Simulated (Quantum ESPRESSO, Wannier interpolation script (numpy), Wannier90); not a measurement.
# MnPt: anomalous Hall and Nernst conductivities from Wannier functions, part 3 of 3

How large a transverse current does the Berry curvature of MnPt drive, and how does it follow the filling?

Quantum ESPRESSO and Wannier90; PBE, plane waves, spinors with spin–orbit coupling; Wannier interpolation.

So far. Step 2 (Self-consistent run): The run ends ferromagnetic, in the typed pattern.

**9. Sums over the zone**

Level of this step: Wannier interpolation of PBE plane-wave DFT on spinors with spin-orbit coupling, PseudoDojo norm-conserving fully relativistic potentials; rigid bands, intrinsic parts; majority spin along the axis (Wannier interpolation script (numpy)).

Now the model is summed over the zone. Several meshes show the convergence; the finer ones use the symmetry of the state to skip equivalent points.

A script takes Wannier90's subspace and gauge as they are, with no iterations of its own, and reads the exact spin matrices. Pairs of states closer than 0.02 eV are damped in the spin and orbital sums (the key broadening serves the optics alone). Meshes are rounded to multiples of the Wannier mesh, and the results are averaged over the point group, which imposes its zeros and equalities. Vectors are given as (σ_yz, σ_zx, σ_xy). The axis is that of the majority spin, which the programs print as a positive magnetization (up less down electrons); the magnetic moment of electrons points against their spin, so papers that count along it give the other sign.

berry.in reads:

```
seed = w
model = wannier90
reduce_mesh = true
fermi_energy = 19.54070
temperature = 300
threads = 4
electrons = 17
moments = 0.000 -0.000 3.814  0.000 0.000 0.374
meshes = 35 35 28  75 75 60  110 110 88
outer_window = 10.04 63.43
frozen_window = 10.04 22.54
broadening = 0.2
plane = -0.0 -0.5 -0.5  0 1 0  0 0 1
plane_points = 61
node_window = 0.2
node_mesh = 14
```

On the command line:

```sh
> python berry.py berry.in
```

Output:

```text
Wannier interpolation of Berry-phase quantities

 bands 74, functions 36, k-points 100 (5 5 4), neighbours 6
 states in the outer window: 67 to 73; frozen: 20 to 24
 subspace: Omega_I = 25.0003 A^2 [...]; least singular value of the projections 1.63e-01; [...]; share on the trial orbitals 0.9911
 total spread 31.2541 A^2
   n      centre (A)                     spread (A^2)
   1    0.0185    0.6134   -0.0040     0.8645
   2    0.0026    0.6531   -0.0028     0.9206
   3   -0.0013   -0.0053   -0.6008     0.9124
   4    0.0021   -0.0035   -0.6530     0.9461
   5    0.6138   -0.0223   -0.0001     0.8655
   6   -0.6540    0.0002   -0.0016     0.9208
[...]
sums are averaged over 16 operations of the point group (8 with time reversal)
 Fermi level of the model for 17 electrons at 300 K: 19.5888 eV (+48 meV from the typed one)
 model ready after 16 s

 anomalous Hall conductivity at the Fermi level (S/cm)
   mesh            T = 0: yz          zx          xy    |  T: yz          zx          xy       seconds   points summed
   35   35   28          0.0         0.0      -615.7  |         0.0         0.0      -529.7      23.0     34300
   75   75   60          0.0         0.0      -549.5  |         0.0         0.0      -574.0      19.6     28800
  110  110   88          0.0         0.0      -527.4  |         0.0         0.0      -572.5      62.8     93600
 mesh 35 35 28: spin Hall z:xy x:yz y:zx     492.4    1030.6     130.6; orbital      68.5     347.0     578.5; Nernst   0.000   0.000   0.598
 mesh 75 75 60: spin Hall z:xy x:yz y:zx     515.5    1054.0     172.0; orbital     104.8     317.2     609.5; Nernst   0.000   0.000   0.315
 mesh 110 110 88: spin Hall z:xy x:yz y:zx     516.6    1066.7     168.3; orbital     106.6     336.5     606.8; Nernst   0.000   0.000   0.436
 largest part removed by the averaging on the shifted mesh 35 35 28 (noise of model and mesh): ahc 5, shc 37, ohc 32

 at the Fermi level, T = 300 K: states below 17.000, density of states 1.056 /eV a cell
 anomalous Nernst conductivity yz zx xy (A/(m K)):     0.000     0.000     0.436
 plasma energies xx yy zz (eV):    4.947    4.947    6.520
 spin moment of the model (muB):    0.000    0.000    4.229
 orbital moment about the atoms (muB):   0.0000   0.0000   0.1089
 spin Hall conductivity ((hbar/e) S/cm); rows current, columns field
   x         0.0        0.0        0.0
             0.0        0.0     1066.7
             0.0     -168.3        0.0
   y         0.0        0.0    -1066.7
             0.0        0.0        0.0
           168.3        0.0        0.0
   z         0.0      516.6        0.0
          -516.6        0.0        0.0
             0.0        0.0        0.0
 orbital (atom-centred) Hall conductivity ((hbar/e) S/cm); rows current, columns field
   x         0.0        0.0        0.0
             0.0        0.0      336.5
             0.0     -606.8        0.0
   y         0.0        0.0     -336.5
             0.0        0.0        0.0
           606.8        0.0        0.0
   z         0.0      106.6        0.0
          -106.6        0.0        0.0
             0.0        0.0        0.0
[...]
curvature map on 61 x 61 points: largest |Omega| x y z (A^2)        3.9      207.0      173.5

 touching points of neighbouring bands within 0.2 eV: 8 found (2 s; the search isn't exhaustive)
    k (fractional)              lower band  E-EF (eV)  Chern number
  -0.4224  -0.4724   0.3696       16      -0.107 line or unresolved
   0.4289  -0.4767   0.3665       16      -0.076 line or unresolved
  -0.3434   0.4345  -0.0001       16      -0.095 line or unresolved
   0.4324  -0.3410  -0.0001       16      -0.108 line or unresolved
  -0.4978   0.4999  -0.1928       14       0.079 line or unresolved
  -0.0002   0.5000  -0.4548       18       0.002       +1
  -0.5000  -0.0019  -0.4542       18       0.003       +1
   0.4345   0.3926   0.0000       15      -0.054 line or unresolved

 done after 128 s
```

It took 2.1 min on 4 threads of Intel Xeon Platinum 8488C (Sapphire Rapids), shared host; peak memory 0.48 GiB.

Counting electrons on the dense mesh moves the Fermi energy by +48 meV from the typed one; the mesh and smearing of the self-consistent run and the miss of the model all enter. All sums of the script use the moved value.

The model follows the run's bands within 1.5 eV of the Fermi energy to 13 meV r.m.s. and 100 meV at worst, inside the 50 and 400 meV that were set as limits.

On the meshes from coarse to fine the Hall conductivity along the spin axis at 300 K reads -530, -574 and -572 S/cm. The last step changes it by under 1 %, so at the Fermi energy the sum has settled for this model.

On the meshes from coarse to fine the spin Hall component z:xy at 300 K reads 492, 516 and 517 (hbar/e) S/cm. The last step changes it by under 1 %, so at the Fermi energy the sum has settled for this model.

T = 300 K, mesh [110, 110, 88]. Table of anomalous Hall conductivity, xy by shift of the Fermi energy, zero at the neutral filling:

shift of the Fermi energy (eV), anomalous Hall conductivity, xy (S/cm) and a bar from the least value:
```
    -1.50       -720 #################
    -1.40       -267 #####################
    -1.35        -21 #######################
    -1.25       -175 ######################
    -1.20       -429 ####################
    -1.10      -1212 #############
    -1.00      -2048 #####
    -0.95      -2385 ##
    -0.85      -2664 
    -0.75      -2583 #
    -0.70      -2458 ##
    -0.60      -2372 ###
    -0.55      -2263 ####
    -0.45      -2000 ######
    -0.35      -1324 ############
    -0.30      -1146 #############
    -0.20       -926 ###############
    -0.10       -645 ##################
    -0.05       -579 ##################
     0.00       -572 ###################
     0.05       -638 ##################
     0.10       -740 #################
     0.20       -874 ################
     0.30       -922 ###############
     0.35       -907 ################
     0.45       -901 ################
     0.55       -923 ###############
     0.60       -939 ###############
     0.70       -980 ###############
     0.75       -984 ###############
     0.85       -990 ###############
     0.95       -846 ################
     1.00       -678 ##################
     1.10       -183 ######################
     1.20         96 ########################
     1.25        200 #########################
     1.35        677 ##############################
     1.40        723 ##############################
     1.50        409 ###########################
```

T = 300 K, mesh [110, 110, 88]. The spin Hall conductivity, z:xy by shift of the Fermi energy, zero at the neutral filling:

shift of the Fermi energy (eV), spin Hall conductivity, z:xy ((hbar/e) S/cm) and a bar from the least value:
```
    -1.50         53 ##
    -1.35        -11 
    -1.20        508 #############
    -1.05        847 #####################
    -0.95       1082 ###########################
    -0.80       1225 ##############################
    -0.65       1144 ############################
    -0.50       1072 ##########################
    -0.35        673 #################
    -0.20        630 ################
    -0.05        548 ##############
     0.00        517 #############
     0.05        475 ############
     0.20        346 #########
     0.35        318 ########
     0.50        266 #######
     0.65        200 #####
     0.80        165 ####
     0.95        273 #######
     1.05        348 #########
     1.20        396 ##########
     1.35        464 ############
     1.50        502 ############
```

Sign(Ω) log10(1 + |Ω|/Å²), Ω along z of the filled states over k along [0.0, 1.0, 0.0] and k along [0.0, 0.0, 1.0].

Ten even steps from '0' (-1.48) to '9' (1.57), each cell a mean:
```
445554444444343343444444455654
988776655444344443444556677889
987665566554334433445665566789
876655555565433334555555556678
866555555543243343445555555657
735555444444310013444444555537
635554444554421124455444455526
525544444444432234444444445525
525444444444432234444444444525
424444444444435534444444444424
424444444444457754444444444424
424444444444457744444444444424
424444444444435534444444444424
525444444444432234444444444524
525544444444432234444444445525
635554444544421124455444455526
735555444444310013444444555537
756555555544343342345555555658
876655555555433334555555556678
987665566544334433455665566789
988776655444344443444556677889
445554444444343343444444455644
```
Columns: k along [0.0, 1.0, 0.0] from -0.5 to 0.5; rows upwards: k along [0.0, 0.0, 1.0] from -0.5 to 0.5.

Touching points found near the Fermi energy:

```csv
k1,k2,k3,lower band of the model,E - EF (eV),Chern number (0: line or unresolved)
-0.4224,-0.4724,0.3696,16,-0.107,0
0.4289,-0.4767,0.3665,16,-0.076,0
-0.3434,0.4345,-1.00e-4,16,-0.095,0
0.4324,-0.341,-1.00e-4,16,-0.108,0
-0.4978,0.4999,-0.1928,14,0.079,0
-2.00e-4,0.5,-0.4548,18,0.002,1
-0.5,-0.0019,-0.4542,18,0.003,1
0.4345,0.3926,0,15,-0.054,0
```

**10. Spin Hall conductivity by postw90**

postw90 gives one component by its own formula, as a check of size and sign.

w.win reads:

```
(the same file with)
berry = true
berry_task = shc
shc_method = qiao
berry_kmesh = 20 20 16
shc_alpha = 1
shc_beta = 2
shc_gamma = 3
kubo_adpt_smr = false
kubo_smr_fixed_en_width = 0.05
fermi_energy_min = 18.5407
fermi_energy_max = 20.5407
fermi_energy_step = 0.1
```

On the command line:

```sh
> OMP_NUM_THREADS=1 mpirun -n 4 postw90.x w > shc.out
```

Output:

```text
[excerpt: banners, tables of k-points and intermediate centres left out]
                                    SYSTEM
                                    ------
                              Lattice Vectors (Ang)
                    a_1     2.830000   0.000000   0.000000
                    a_2     0.000000   2.830000   0.000000
                    a_3     0.000000   0.000000   3.660000
                   Unit Cell Volume:      29.31257  (Ang^3)
                        Reciprocal-Space Vectors (Ang^-1)
                    b_1     2.220207   0.000000   0.000000
                    b_2     0.000000   2.220207   0.000000
                    b_3     0.000000   0.000000   1.716717
 *----------------------------------------------------------------------------*
 |   Site       Fractional Coordinate          Cartesian Coordinate (Ang)     |
 +----------------------------------------------------------------------------+
 | mn   1   0.00000   0.00000   0.00000   |    0.00000   0.00000   0.00000    |
 | pt   1   0.50000   0.50000   0.50000   |    1.41500   1.41500   1.83000    |
 *----------------------------------------------------------------------------*
 *-------------------------------- POSTW90 -----------------------------------*
 |  Number of Wannier Functions               :                36             |
 |  Number of electrons per state             :                 1             |
 |  Scissor shift applied to conduction bands :             0.000             |
 |  Number of valence bands                   :       not defined             |
 |  Fermi energy     :      21 steps from   18.541 to   20.541 eV             |
 |  Output verbosity (1=low, 5=high)          :                 1             |
 |  Timing Level (1=low, 5=high)              :                 1             |
[... cut ...]
 +----------------------------------------------------------------------------+
 | Completeness relation is fully satisfied [Eq. (B1), PRB 56, 12847 (1997)]  |
 +----------------------------------------------------------------------------+
 |                  b_k Vectors (Ang^-1) and Weights (Ang^2)                  |
 |                  ----------------------------------------                  |
 |            No.         b_k(x)      b_k(y)      b_k(z)        w_b           |
 |            ---        --------------------------------     --------        |
 +----------------------------------------------------------------------------+
 |                           b_k Directions (Ang^-1)                          |
 |                           -----------------------                          |
 |            No.           x           y           z                         |
 |            ---        --------------------------------                     |
 +----------------------------------------------------------------------------+
 Reading restart information from file w.chk :
 written on   at 21:44:48 ... done
 Reading overlaps from w.mmn in get_AA_R
 Reading spin matrices from w.spn in get_SS_R : Created
 Reading spin matrices from w.spn in get_SHC_R : Created
 Reading overlaps from w.mmn in get_SHC_R
 Properties calculated in module  b e r r y
   * Spin Hall Conductivity
     Qiao's SHC (Phys.Rev.B 98.214402)
     Fermi energy scan
 Calculation started
 Interpolation grid: 20 20 16
 Using fixed smearing
       fixed smearing width    0.050 eV
 Output data files related to Spin Hall conductivity:
   * w-shc-fermiscan.dat
 All done: postw90 exiting
```

T = 0 K, mesh [20, 20, 16]. Spin Hall conductivity, z:xy against shift of the Fermi energy, zero at the Fermi energy typed for the model:

```csv
shift of the Fermi energy (eV),"spin Hall conductivity, z:xy ((hbar/e) S/cm)"
-1.000,806
-0.900,1030
-0.800,1472
-0.700,1096
-0.600,904
-0.500,1624
-0.400,726
-0.300,523
-0.200,506
-0.100,566
0.000,438
0.100,629
0.200,306
0.300,240
0.400,389
0.500,238
0.600,235
0.700,192
0.800,246
0.900,185
1.000,492
```

The scan is centred on the Fermi energy typed for the model. At zero temperature and on this coarse mesh it is a rough check: at zero shift it gives 438, and the dense sum at 300 K gave 517 for this component, at a Fermi energy moved by +48 meV. The two also damp close pairs of states differently (0.05 and 0.02 eV), which matters where spin–orbit splittings are that small.

**11. Size in conductance quanta**

The volume an atom is 14.66 Å³, and its cube root, d = 2.45 Å, serves as a length scale. One conductance quantum over that length gives (e²/h)/d = 3.874×10⁻⁵ S / 2.45×10⁻⁸ cm = 1581 S/cm. The computed -572 S/cm is -0.36 of that. For a sample with a resistivity of 50 μΩ cm (σ = 2×10⁴ S/cm, a value assumed for the example) the Hall angle would be -572/20000 = -2.9 %.

**12. Results**

```json
{
  "state": "ferromagnetic",
  "anomalous Hall conductivity at 300 K (yz, zx, xy)": "0, 0, -572 S/cm",
  "anomalous Nernst conductivity at 300 K": "0, 0, 0.44 A/(m K), in doubt",
  "spin Hall conductivity z:xy (spin:current,field) at 300 K": "517 (hbar/e) S/cm",
  "Wannier functions": "36, miss along the path 13 meV r.m.s. near the Fermi energy"
}
```

What this shows: At 300 K the intrinsic Hall conductivity along the spin axis is -572 S/cm. The spin Hall conductivity z:xy is 517 (hbar/e) S/cm, a sizeable value. Within ±1.0 eV this spin Hall component is largest in size, about 1243, with the Fermi energy shifted by -0.85 eV; away from zero shift the mesh wasn't checked. In doubt: the Nernst value (not converged in the mesh; not checked against a second model). A shift of the Fermi energy by ±0.1 eV moves the largest component between -740 and -572 S/cm. The curvature on the map reaches about 174 Å². The search found 2 touching points with a Chern number within 0.2 eV of the Fermi energy; their charges sum to +2, so the list is not whole. In the results only the spin Hall component with the spin along the moments is given; where spin–orbit splittings are small, it also hangs on the damping of close pairs (0.02 eV here). Only the intrinsic part is computed; wherever there are carriers, scattering adds side-jump and skew parts of either sign. The typed magnetic state was kept; it was not shown to be the lowest, and a real sample may order otherwise.

[Logs and program files are shortened in this print: banners, set-up blocks, solver, clock and traceback lines can be left out without a mark of their own.]

[Logs are printed without paths, hosts, clocks, repeated set-up lines and the standing remarks that a program may print on its own settings, such as how far it seeks lower states.]

[Hosts, paths, dates, database ids (printed as entryN), source tags and the programs' standing remarks are cut or masked in the printed files.]

[Where a cell is said to come from a database of computed structures, the database is the Materials Project.]

[Lattice constants of own cells that a recipe calls measured were typed without a cited source.]

[This study's Quantum ESPRESSO runs used version 7.5.]
